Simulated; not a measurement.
# How settings change the result for random rock-salt alloy of YSe and YTe (64 atoms), part 2 of 3

Aim: see how far forces, energy and pressure of random rock-salt alloy of YSe and YTe (64 atoms) move when the settings change, and what each change costs. A setting counts as converged where the r.m.s. difference of forces stays under 1 % of the r.m.s. force.

Kohn-Sham DFT, PBE, PAW (set soft_2, large core), plane waves.

The cell: 32 Y, 27 Te and 5 Se. The host structure and its lattice constant were typed by rule, without a check against the phase diagram. Only the Γ point is sampled in the main run, in a cell whose shortest periodic width is 12 Å. Spin–orbit coupling is left out.

So far. Step 3 (Functional r2SCAN (small core, 500 eV)): Forces differ from the reference by 31 meV/Å r.m.s., 5.2 % of their size. Step 4 (Cutoff 250 eV): Forces differ from the reference by 36 meV/Å r.m.s., 6.0 % of their size, far over a tolerance of 1 %; the energy by +182 meV/atom and the pressure by +0.47 GPa. The setting is coarser than the default on purpose.

## 5. Cutoff 350 eV

The basis is cut, and this run measures the price in accuracy. It goes from 420 to 350 eV.

input.yaml reads:

```yaml
crystal:
  lattice:
    - [12.0422, 0.0, 0.0]
    - [0.0, 12.0422, 0.0]
    - [0.0, 0.0, 12.0422]
  atoms:
    [... the 64 atom lines of step 2 ...]
kpoints:
  mp_grid: { grid: [1, 1, 1] }
hamiltonian:
  xc: pbe
  pseudopotentials: { kind: paw, core: large }
scf:
  occupations: { method: fermi_dirac, width: 0.05 }
output:
  forces: true
  stress: true
  populations: true
  dos:
    method: { smearing: { sigma: 0.08 } }
    de: 0.1
    projected: { site_lists: { Se: [Se], Te: [Te], "Y": ["Y"] } }
  eigenvalues: true
basis:
  ecutwfc: "350 eV"
```

Launch:

```bash
dft run input.yaml --threads 4 --pin off --max-ram 8192MiB --backend cpu --events-out ev --progress --plain --runs-dir out
```

Numbers of over 12 decimals in the logs are rounded to 6 here.

What it wrote:

```text
[...]
Crystal: 64 atoms, lattice volume = 1746.295 Å³
Basis set: ecut = 350 eV, 25821 PW (Γ), exchange–correlation on 150×150×150 points (8 copies of the dense FFT grid, shifted against one another)
Bands: 336, of which v1, the nominal top of the filled ones, is band 272 counted from 1 (271 counted from 0)
Symmetry: 1 space group operations
[...]
k-points: 1
[...]
SCF iter   1: F=—  HF=-269652.992515 eV  |F-HF|=—  |Δ(HF+E_count)|=         —  Δρ=2.33e-2  dr2=5.49e1  ethr=3.10e-3  ⟨swp⟩=12.0  Hψ=1775  notcnv=0
[...]
SCF iter  10: F=—  HF=-269645.785098 eV  |F-HF|=—  |Δ(HF+E_count)|=   9.63e-8  Δρ=2.45e-6  dr2=3.18e-7  ethr=6.96e-10  ⟨swp⟩=3.0  Hψ=479  notcnv=0
SCF iter  11: F=-269645.785098 eV  HF=-269645.785098 eV  |F-HF|=5.61e-8  |Δ(HF+E_count)|=   3.29e-8  Δρ=7.38e-7  dr2=6.75e-8  ethr=1.84e-11  ⟨swp⟩=31.0  Hψ=1945  notcnv=0
SCF 1 converged in 11 iterations: F = -269645.785098 eV  dr2 = 6.75e-8
[...]
SCF converged after 11 iterations
Free energy (F): -269645.785098 eV
[...]
Internal energy: -269645.294754 eV  (E = F + TS)
E sigma→0 (E₀):  -269645.539926 eV
Entropy (-TS):   -0.490345 eV (-7.662 meV/atom)
Fermi energy:    11.564223 eV
[...]
Σ components = -269645.785098   (vs F -269645.785098, Δ=0.00e0)
--- Forces (eV/Å), atoms counted from 1 ---
  atom   1  Y     -0.30179077    -0.70313883    -0.64507713
  atom   2  Te    -0.55988287     0.14392541     1.11407067
  atom   3  Y      0.43052463     0.17010829     0.04798340
  atom   4  Se    -0.15136769    -0.17451985    -0.38157379
[...]
atom  64  Te     0.85829348     0.40425906     0.45331860
  max |Σ_I F_I| component: 1.65e-5 eV/Å
--- Stress (GPa, compression-positive) ---
        4.618399      -0.009193       0.017586
       -0.009193       4.525923      -0.014495
        0.017586      -0.014495       4.640484
  P = ⅓ Tr σ = 4.5949 GPa (45.949 kbar)
--- Band table (eV) ---
[...]
--- Löwdin populations: 64 sites ---
  site symbol       q [e]
     0      Y     10.8209
     1     Te      6.0326
     2      Y     10.8227
[...]
63     Te      6.0043
  spilling = 0.004163 (of n_electrons = 544.000000)
```

Wall time 47 s (4 threads of Arm Neoverse N1, shared host); peak memory 1.6 GiB; 3 min of CPU time.

Forces differ from the reference by 0.57 meV/Å r.m.s., 0.096 % of their size, well within a tolerance of 1 %; the energy by +2.5 meV/atom.

## 6. RPW86 exchange with PBE correlation+rVV10

The model changes to rPW86 exchange with PBE correlation+rVV10: the semilocal functional is swapped along with the treatment of dispersion, so the differences belong to both.

This step: Kohn-Sham DFT, rPW86 exchange with PBE correlation+rVV10, PAW (set soft_2, large core), plane waves.

input.yaml, the sections that differ from step 5:

```yaml
hamiltonian:
  xc: { exchange: rpw86, correlation: pbe }
  pseudopotentials: { kind: paw, core: large }
  dispersion: rvv10
output:
  forces: true
  stress: true
  populations: true
  dos:
    method: { smearing: { sigma: 0.1 } }
    de: 0.1
    projected: { site_lists: { Se: [Se], Te: [Te], "Y": ["Y"] } }
  eigenvalues: true
# crystal, kpoints, scf: as in step 5
# basis: removed
```

What it wrote:

```text
[...]
Crystal: 64 atoms, lattice volume = 1746.295 Å³
Basis set: ecut = 420 eV, 34049 PW (Γ), exchange–correlation on 180×180×180 points (8 copies of the dense FFT grid, shifted against one another)
Bands: 336, of which v1, the nominal top of the filled ones, is band 272 counted from 1 (271 counted from 0)
Symmetry: 1 space group operations
[...]
k-points: 1
[... 4 lines on functional and potentials left out ...]
rVV10 density: all electrons in the spheres
[...]
SCF iter   1: F=—  HF=-272168.911872 eV  |F-HF|=—  |Δ(HF+E_count)|=         —  Δρ=2.21e-2  dr2=5.29e1  ethr=3.10e-3  ⟨swp⟩=13.0  Hψ=1810  notcnv=0
[...]
SCF iter  10: F=—  HF=-272162.542713 eV  |F-HF|=—  |Δ(HF+E_count)|=   7.11e-7  Δρ=2.48e-6  dr2=4.08e-7  ethr=5.37e-10  ⟨swp⟩=3.0  Hψ=489  notcnv=0
SCF iter  11: F=-272162.542713 eV  HF=-272162.542713 eV  |F-HF|=2.02e-8  |Δ(HF+E_count)|=   1.34e-7  Δρ=9.57e-7  dr2=5.91e-8  ethr=1.84e-11  ⟨swp⟩=27.0  Hψ=2138  notcnv=0
SCF 1 converged in 11 iterations: F = -272162.542713 eV  dr2 = 5.91e-8
[...]
SCF converged after 11 iterations
Free energy (F): -272162.542713 eV
[...]
Internal energy: -272162.050822 eV  (E = F + TS)
E sigma→0 (E₀):  -272162.296767 eV
Entropy (-TS):   -0.491891 eV (-7.686 meV/atom)
Fermi energy:    11.670618 eV
[...]
Σ components = -272162.542713   (vs F -272162.542713, Δ=0.00e0)
--- Forces (eV/Å), atoms counted from 1 ---
  atom   1  Y     -0.30818630    -0.75938291    -0.69564544
  atom   2  Te    -0.57675359     0.16209202     1.16986010
  atom   3  Y      0.45749102     0.16328775     0.06328208
  atom   4  Se    -0.15401105    -0.19443663    -0.43642961
[...]
atom  64  Te     0.92864646     0.43863557     0.47760912
  max |Σ_I F_I| component: 1.37e-4 eV/Å
--- Stress (GPa, compression-positive) ---
        6.202667      -0.007596       0.018339
       -0.007596       6.088209      -0.013139
        0.018339      -0.013139       6.222571
  P = ⅓ Tr σ = 6.1711 GPa (61.711 kbar)
--- Band table (eV) ---
[...]
--- Löwdin populations: 64 sites ---
  site symbol       q [e]
     0      Y     10.8228
     1     Te      6.0363
     2      Y     10.8234
[...]
63     Te      6.0082
  spilling = 0.003894 (of n_electrons = 544.000000)
```

Elapsed: 81 s, on 4 threads; peak memory 2.5 GiB; 5.2 min of CPU time.

Keys that differ from the reference: hamiltonian.dispersion = "rvv10", hamiltonian.xc removed, hamiltonian.xc.correlation = "pbe" and hamiltonian.xc.exchange = "rpw86".

Forces differ from the reference by 40 meV/Å r.m.s., 6.6 % of their size; the pressure by +1.6 GPa.

## 7. Spin polarised

Spin is switched on, but no starting moments are typed.

This step: Kohn-Sham DFT, PBE, PAW (set soft_2, large core), plane waves.

input.yaml, the sections that differ from step 6:

```yaml
hamiltonian:
  xc: pbe
  pseudopotentials: { kind: paw, core: large }
scf:
  occupations: { method: fermi_dirac, width: 0.05 }
  lower_state_search: "off"
output:
  forces: true
  stress: true
  populations: intrinsic
  dos:
    method: { smearing: { sigma: 0.1 } }
    de: 0.1
    projected: { site_lists: { Se: [Se], Te: [Te], "Y": ["Y"] } }
  eigenvalues: true
magnetization:
  spin_polarized: true
# crystal, kpoints: as in step 6
```

What it wrote:

```text
band count auto-derived: 352 (N_el = 544.0; filled up to band 272; 336 by the electrons, moments and atoms)
[...]
Crystal: 64 atoms, lattice volume = 1746.295 Å³
Basis set: ecut = 420 eV, 34049 PW (Γ), exchange–correlation on 162×162×162 points (8 copies of the dense FFT grid, shifted against one another)
Bands: 352, of which v1, the nominal top of the filled ones, is band 272 counted from 1 (271 counted from 0)
Symmetry: 1 space group operations
[...]
k-points: 1
[...]
SCF iter   1: F=—  HF=-269653.120373 eV  |F-HF|=—  |Δ(HF+E_count)|=         —  Δρ=1.17e-2 (↑1.17e-2 ↓1.17e-2)  dr2=5.48e1  dr2_m=0.00e0  M=0.000 μB ∫|m|=0.000 μB  β_m=0.30  ethr=3.10e-3  ⟨swp⟩=13.0  Hψ=2089  notcnv=0
[...]
spin=Collinear: Kerker preconditioning applied to the charge; magnetization (m = ρ↑ − ρ↓) channel mixes plain (no charge-response kernel on spin).
SCF iter   2: F=—  HF=-269649.945601 eV  |F-HF|=—  |Δ(HF+E_count)|=    3.17e0  Δρ=8.43e-3 (↑8.43e-3 ↓8.43e-3)  dr2=3.05e1  dr2_m=0.00e0  M=0.000 μB ∫|m|=0.000 μB  β_m=0.65  ethr=3.10e-3  ⟨swp⟩=2.0  Hψ=416  notcnv=0
SCF iter   3: F=—  HF=-269646.268955 eV  |F-HF|=—  |Δ(HF+E_count)|=    3.68e0  Δρ=2.03e-3 (↑2.03e-3 ↓2.03e-3)  dr2=1.86e0  dr2_m=0.00e0  M=0.000 μB ∫|m|=0.000 μB  β_m=0.75  ethr=3.10e-3  ⟨swp⟩=5.0  Hψ=1059  notcnv=0
[...]
SCF iter  14: F=—  HF=-269645.946160 eV  |F-HF|=—  |Δ(HF+E_count)|=   1.10e-7  Δρ=4.33e-7 (↑4.33e-7 ↓4.33e-7)  dr2=1.01e-7  dr2_m=0.00e0  M=0.000 μB ∫|m|=0.000 μB  β_m=0.96  ethr=1.84e-11  ⟨swp⟩=10.0  Hψ=2037  notcnv=0
SCF iter  15: F=-269645.946160 eV  HF=-269645.946160 eV  |F-HF|=3.84e-9  |Δ(HF+E_count)|=   1.20e-8  Δρ=1.11e-7 (↑1.11e-7 ↓1.11e-7)  dr2=5.04e-9  dr2_m=0.00e0  M=0.000 μB ∫|m|=0.000 μB  ethr=1.84e-11  ⟨swp⟩=4.0  Hψ=733  notcnv=0
SCF 1 converged in 15 iterations: F = -269645.946160 eV  dr2 = 5.04e-9
[...]
SCF converged after 15 iterations
Magnetization: 0.0000 μB (272.0000 up, 272.0000 down)
Absolute magnetization: 0.0000 μB (∫|ρ↑−ρ↓|)
[...]
Per-site moments (μB) at R_I (Å): [(0.0, 1.189777), (0.0, 1.171359), (0.0, 1.206558), (0.0, 1.193498), (0.0, 1.208954), (0.0, 1.189777), (0.0, 1.182012), (0.0, 1.206425), [...]
Free energy (F): -269645.946160 eV
[...]
Internal energy: -269645.455805 eV  (E = F + TS)
E sigma→0 (E₀):  -269645.700983 eV
Entropy (-TS):   -0.490354 eV (-7.662 meV/atom)
Fermi energy:    11.563230 eV
[...]
Σ components = -269645.946160   (vs F -269645.946160, Δ=0.00e0)
--- Forces (eV/Å), atoms counted from 1 ---
  atom   1  Y     -0.30118441    -0.70271843    -0.64504410
  atom   2  Te    -0.55846447     0.14381012     1.11273741
  atom   3  Y      0.43064872     0.16970371     0.04780744
  atom   4  Se    -0.15091000    -0.17361290    -0.38091258
[...]
atom  64  Te     0.85910386     0.40420494     0.45270728
  max |Σ_I F_I| component: 1.05e-5 eV/Å
--- Stress (GPa, compression-positive) ---
        4.609395      -0.009178       0.017496
       -0.009178       4.515897      -0.014498
        0.017496      -0.014498       4.631272
  P = ⅓ Tr σ = 4.5855 GPa (45.855 kbar)
--- Band table (eV) ---
[...]
--- intrinsic populations: 64 sites ---
  site symbol       q [e]    m [muB]
     0      Y     10.8599     0.0000
     1     Te      6.0670     0.0000
     2      Y     10.8573     0.0000
[...]
63     Te      6.0386     0.0000
  spilling = 0.000000 (of n_electrons = 544.000000)
```

It took 94 s on 4 threads; peak memory 3.2 GiB; 6.1 min of CPU time.

The program notes that spin was on with no starting moments.

Keys that differ from the reference: magnetization.spin_polarized = true and scf.lower_state_search = "off".

Forces differ from the reference by 0.015 meV/Å r.m.s., 0.0025 % of their size. The run ended on the unpolarised solution; from a start without moments that doesn't show that none is preferred.

Numbers from this run:

```yaml
free_energy: -269645.9462 eV
free_energy_per_atom: -4213.2179 eV/atom
scf_cycles: 15
pressure: 4.586 GPa
r_m_s_force_component: 0.6027 eV/Å
longest_force: 2.211 eV/Å
fermi_energy: 11.56 eV
levels_partly_filled_by_over_2_per_cent: 24
```

Length of the force by element:

```
element  coordination  atoms  mean length of the force (eV/Å)  spread  least   most
     Se           all      5                            0.378   0.110  0.168  0.486
     Te           all     27                             1.07   0.455  0.430   2.21
      Y           all     32                            0.915   0.414  0.118   1.96
```

Intrinsic-atomic-orbital charges by element:

```
element  coordination  atoms  mean charge (e)  spread   least     most
     Se           all      5           -0.431   0.021  -0.456   -0.398
     Te           all     27          -0.0875  0.0393  -0.174  -0.0058
      Y           all     32            0.141  0.0737  0.0228    0.320
```

Charge against the make-up of the first shell:

```
Te neighbours of Y  atoms  mean charge (e)
                 3      2            0.306
                 4      4            0.229
                 5     16             0.15
                 6     10            0.059
```

States in the cell by windows of 0.5 eV, zero at the Fermi level; the larger projections on atomic orbitals stand beside the total:

```
from (eV)  to (eV)  total up  total down   Y d  Te p  Se p  Y s
      -10     -7.5       0.0         0.0   0.0   0.0   0.0  0.0
     -7.5       -7       2.9         2.9   1.3   2.9   0.4  1.1
       -7     -6.5       1.2         1.2   0.5   1.3   0.2  0.5
     -6.5       -6      11.9        11.9   4.7  12.7   2.2  3.8
       -6     -5.5       9.3         9.3   2.5  11.7   2.3  1.5
     -5.5       -5      19.7        19.7   7.8  23.4   6.0  1.2
       -5     -4.5      29.9        29.9  19.4  32.6   7.0  0.1
     -4.5       -4       3.8         3.8   0.2   5.7   1.4  0.0
       -4     -3.5      14.2        14.2   3.2  21.5   3.1  0.0
     -3.5       -3       0.5         0.5   0.1   0.8   0.1  0.0
       -3     -2.5       4.4         4.4   3.8   4.3   0.6  0.0
     -2.5       -2       1.3         1.3   2.5   0.1   0.0  0.0
       -2     -1.5       5.8         5.8  11.0   0.1   0.0  0.0
     -1.5       -1       0.0         0.0   0.1   0.0   0.0  0.0
       -1     -0.5       3.0         3.0   5.7   0.0   0.0  0.0
     -0.5        0       3.7         3.7   6.5   0.3   0.1  0.0
        0      0.5      26.0        26.0  43.9   3.1   0.7  0.9
      0.5        1      27.7        27.7  38.0   3.9   0.8  5.3
```

Between -26 and -10 eV lie 256 more states.

The stored curve holds about 479 of the 544 electrons; the rest, give or take the few that broadening carries across the Fermi level, lie in deeper levels below its range.

The levels nearest the highest filled one (over half full), pooled over k-points and spins:

```
level less the highest filled one (eV)  occupation
                                -0.581           1
                                -0.581           1
                               -0.0098       0.994
                               -0.0098       0.994
                                     0       0.993
                                     0       0.993
                                 0.263       0.429
                                 0.263       0.429
                                 0.270       0.393
                                 0.270       0.393
                                 0.295       0.285
                                 0.295       0.285
```

## 8. K-mesh 2×2×2

Large cells are often run on few k-points; this run checks whether the reference had enough.

input.yaml, the sections that differ from step 7:

```yaml
kpoints:
  mp_grid: { grid: [2, 2, 2] }
scf:
  occupations: { method: fermi_dirac, width: 0.05 }
output:
  forces: true
  stress: true
  populations: true
  dos:
    method: { smearing: { sigma: 0.1 } }
    de: 0.1
    projected: { site_lists: { Se: [Se], Te: [Te], "Y": ["Y"] } }
  eigenvalues: true
# crystal, hamiltonian: as in step 7
# magnetization: removed
```

What it wrote:

```text
[...]
Crystal: 64 atoms, lattice volume = 1746.295 Å³
Basis set: ecut = 420 eV, 34049 PW (Γ), exchange–correlation on 162×162×162 points (8 copies of the dense FFT grid, shifted against one another)
Bands: 336, of which v1, the nominal top of the filled ones, is band 272 counted from 1 (271 counted from 0)
Symmetry: 1 space group operations
[...]
k-points: 8
[...]
SCF iter   1: F=—  HF=-269655.429592 eV  |F-HF|=—  |Δ(HF+E_count)|=         —  Δρ=2.23e-2  dr2=5.47e1  ethr=3.10e-3  ⟨swp⟩=9.6  Hψ=12624  notcnv=0  defer=16
[...]
SCF iter   9: F=—  HF=-269648.469394 eV  |F-HF|=—  |Δ(HF+E_count)|=   1.00e-6  Δρ=3.46e-6  dr2=8.81e-7  ethr=1.79e-9  ⟨swp⟩=2.5  Hψ=3818  notcnv=0  defer=26
SCF iter  10: F=-269648.469394 eV  HF=-269648.469394 eV  |F-HF|=5.26e-8  |Δ(HF+E_count)|=   3.56e-8  Δρ=1.12e-6  dr2=7.84e-8  ethr=1.84e-11  ⟨swp⟩=25.9  Hψ=18271  notcnv=0
SCF 1 converged in 10 iterations: F = -269648.469394 eV  dr2 = 7.84e-8
[...]
SCF converged after 10 iterations
Free energy (F): -269648.469394 eV
[...]
Internal energy: -269648.267485 eV  (E = F + TS)
E sigma→0 (E₀):  -269648.368439 eV
Entropy (-TS):   -0.201909 eV (-3.155 meV/atom)
Fermi energy:    10.868327 eV
[...]
Σ components = -269648.469394   (vs F -269648.469394, Δ=0.00e0)
--- Forces (eV/Å), atoms counted from 1 ---
  atom   1  Y     -0.25856050    -0.73666262    -0.71145573
  atom   2  Te    -0.52566790     0.26054111     1.17548272
  atom   3  Y      0.26114163     0.13532908     0.15387703
  atom   4  Se    -0.11779013    -0.24846330    -0.58305068
[...]
atom  64  Te     0.95103531     0.54225604     0.49165877
  max |Σ_I F_I| component: 3.60e-5 eV/Å
--- Stress (GPa, compression-positive) ---
        4.302912       0.001075      -0.003528
        0.001075       3.937365       0.013749
       -0.003528       0.013749       4.294330
  P = ⅓ Tr σ = 4.1782 GPa (41.782 kbar)
--- Band table (eV; the first three rows and the last of 8) ---
[...]
--- Löwdin populations: 64 sites ---
  site symbol       q [e]
     0      Y     10.7994
     1     Te      6.0247
     2      Y     10.8097
[...]
63     Te      5.9991
  spilling = 0.004716 (of n_electrons = 544.000000)
```

Wall time 10 min (4 threads); peak memory 6.1 GiB; 36 min of CPU time.

The program notes that it cut back its work space to fit the memory limit.

Forces differ from the reference by 104 meV/Å r.m.s., 17 % of their size, far over a tolerance of 1 %; the energy by -39 meV/atom and the pressure by -0.41 GPa. It took 10 min and 10 cycles; the reference's time can't be set against it, since the two runs asked for unlike analyses. This is the tighter run, so the reference isn't converged in this setting (nor is this run shown to be).

## 9. Cost against change

Differences are against the plane-wave reference (Kohn-Sham DFT, PBE, PAW (set soft_2, large core), plane waves), whose r.m.s. force component is 0.603 eV/Å. Energies are set beside the reference only for runs with its functional, potentials and electron count. The program adds a Pulay correction for the finite basis to its stress, so pressure follows the cutoff otherwise than in a code without one. Times are for 4 threads of Arm Neoverse N1, shared host. The reference's time includes Bader charges, ELF and grids, which some other runs skip.

```
                                      run  Δ force, r.m.s. (meV/Å)  share of r.m.s. force (%)  Δ energy (meV/atom)  Δ pressure (GPa)  cycles     time  host memory (GiB)
                                reference                        -                          -                    -                 -      11  6.1 min                2.0
   functional r2SCAN (small core, 500 eV)                     31.2                       5.18                    -            0.0056      14  3.2 min                5.2
                            cutoff 250 eV                     36.0                       5.97                  182             0.467      12     30 s                1.1
                            cutoff 350 eV                    0.575                     0.0955                 2.52            0.0094      11     47 s                1.6
rPW86 exchange with PBE correlation+rVV10                     40.0                       6.63                    -              1.59      11     81 s                2.5
                         spin polarised §                    0.015                     0.0025                    0                 0      15     94 s                3.2
                             k-mesh 2×2×2                      104                       17.3                -39.4            -0.407      10   10 min                6.1
```

§ No starting moments were typed, so this run doesn't test for magnetism.

(Part 2 of 3 ends here.)

[Logs are printed without paths, hosts, clocks, repeated set-up lines and the standing remarks that a program may print on its own settings, such as how far it seeks lower states.]

[Hosts, paths, dates, database ids (printed as entryN), source tags and the programs' standing remarks are cut or masked in the printed files.]
